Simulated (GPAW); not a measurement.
# TbS: which magnetic order is lowest

Aim: find out whether TbS carries moments, and which collinear order costs least.

Calculated with GPAW 26.7.0; PBE; plane waves with GPAW's PAW setups, scalar-relativistic.

### Step 1. Starting point

Symmetry: Fm-3m, No. 225, cubic system. Conventional cell: a = 5.516 Å, b = 5.516 Å, c = 5.516 Å, α = 90.00°, β = 90.00°, γ = 90.00°. Nearest to Tb lie 6 S at 2.76 Å. Nearest to S lie 6 Tb at 2.76 Å. Farther neighbours and most contacts between anions are not listed.

Coordinates:

```cif
data_structure
_symmetry_space_group_name_H-M 'Fm-3m'
_symmetry_Int_Tables_number 225
_cell_length_a 5.5160
_cell_length_b 5.5160
_cell_length_c 5.5160
_cell_angle_alpha 90.000
_cell_angle_beta 90.000
_cell_angle_gamma 90.000
_cell_volume 167.83
loop_
_atom_site_label
_atom_site_type_symbol
_atom_site_symmetry_multiplicity
_atom_site_Wyckoff_symbol
_atom_site_fract_x
_atom_site_fract_y
_atom_site_fract_z
_atom_site_occupancy
Tb1 Tb 4 a 0.00000 0.00000 0.00000 1
S1 S 4 b 0.50000 0.00000 0.00000 1
```

The settings of this session are not all sound (see the inputs), so it shows what such settings give, not the properties of the crystal.

### Step 2. Order 1, typed as ferro +

Parallel moments need no larger cell; this start tests for a ferromagnetic state only.

The input, order1.py:

```python
import json
import numpy as np
from ase import Atoms
from ase.parallel import paropen, parprint
from gpaw import GPAW

atoms = Atoms(['Tb', 'S'],
    cell=[[0.0, 2.758, 2.758],
         [2.758, 0.0, 2.758],
         [2.758, 2.758, 0.0]],
    scaled_positions=[[0.0, 0.0, 0.0],
         [0.5, 0.5, 0.5]],
    pbc=True,
    magmoms=[6.0, 0.0])
atoms.calc = GPAW(mode={'name': 'pw', 'ecut': 700},
    xc='PBE',
    kpts={'size': (4, 4, 4), 'gamma': True},
    occupations={'name': 'fermi-dirac', 'width': 0.02},
    convergence={'density': 0.0001, 'energy': 1e-05},
    maxiter=200,
    symmetry={'tolerance': 1e-4},
    txt='order1.txt')
e = atoms.get_potential_energy(force_consistent=True)
res = {'free_energy': e, 'energy_sigma0': atoms.get_potential_energy(), 'fermi_energy': atoms.calc.get_fermi_level()}
res['moments'] = atoms.get_magnetic_moments().tolist()
res['total'] = atoms.get_magnetic_moment()
parprint('site moments (muB):', np.round(res['moments'], 3))
parprint(f"total moment: {res['total']:.3f} muB")
parprint(f'free energy: {e:.6f} eV')
atoms.calc.write('order1.gpw')
n = atoms.calc.get_pseudo_density()
up, down = (atoms.calc.get_pseudo_density(spin=i) for i in (0, 1))
np.savez('grids.npz', density=n, spin=up - down)
with paropen('results.json', 'w') as f:
    json.dump(res, f)
```

Command:

```bash
$ OMP_NUM_THREADS=1 python3 order1.py > order1.log
```

Planned after this: order 2, typed as antiferro q=(0,0,1/2) +-; run 3 (antiferro q=(0,1/2,1/2) +-); start 4: no spin polarisation; energies of the orders. Settings of the main run: cutoff 700 eV, 4×2×4 k-mesh, fermi-dirac occupations, smearing width 0.02 eV, dens 0.0001, mesh matched on, collinear spin, starting moments 6 -6 0 0 μB.

Before running: what should come out for the largest site moment?

Opposed moments of equal size cancel, so the cell has no net moment. Symmetry leaves 2 kinds of site among the 4 atoms, and equivalent atoms carry values of equal size. The lowest state found is antiferromagnetic, reached from the start antiferro q=(0,1/2,1/2) +-, with moments up to 5.65 μB.

| Property | Result |
| --- | --- |
| lowest state found | antiferromagnetic (started as antiferro q=(0,1/2,1/2) +-) |
| largest site moment | 5.65 μB |
| next state | antiferromagnetic, 19.9 meV a seeded atom higher |
| energy gained by spin polarisation | 5116 meV a seeded atom |

The next state costs 20 meV a seeded atom. Forming the largest moments gains far more than ordering them, so they should outlast the ordering temperature. This is the lowest of 4 finished starts, no proof of the ground state. Open f shells have many stationary orbital fillings, so the state need not be the lowest, and spin-only moments miss the orbital part. Without a U the functional spreads the 4f electrons too much, so the state and its energies are unreliable.

Wall times in the study that this comes from, which may hold more runs than are used here (GPAW, PBE, TbS, cutoff 700 eV), all on 1 thread of Arm Neoverse V2, shared host:

| run | atoms | k-mesh | runs | wall time |
| --- | --- | --- | --- | --- |
| whole script (altered settings) | 2 | 4×4×4 | 2 | 9.9 to 21 s each |
| whole script (altered settings) | 4 | 4×4×2 | 1 | 97 s |
| whole script (altered settings) | 4 | 4×2×4 | 1 | 5.4 min |
| whole script (stopped at its time limit) | 4 | 6×4×6 | 1 | 24 min |

[Logs and program files are shortened in this print: banners, set-up blocks, solver, clock and traceback lines can be left out without a mark of their own.]

[Logs are printed without paths, hosts, clocks, repeated set-up lines and the standing remarks that a program may print on its own settings, such as how far it seeks lower states.]

[Hosts, paths, dates, database ids (printed as entryN), source tags and the programs' standing remarks are cut or masked in the printed files.]

[Where a cell is said to come from a database of computed structures, the database is the Materials Project.]
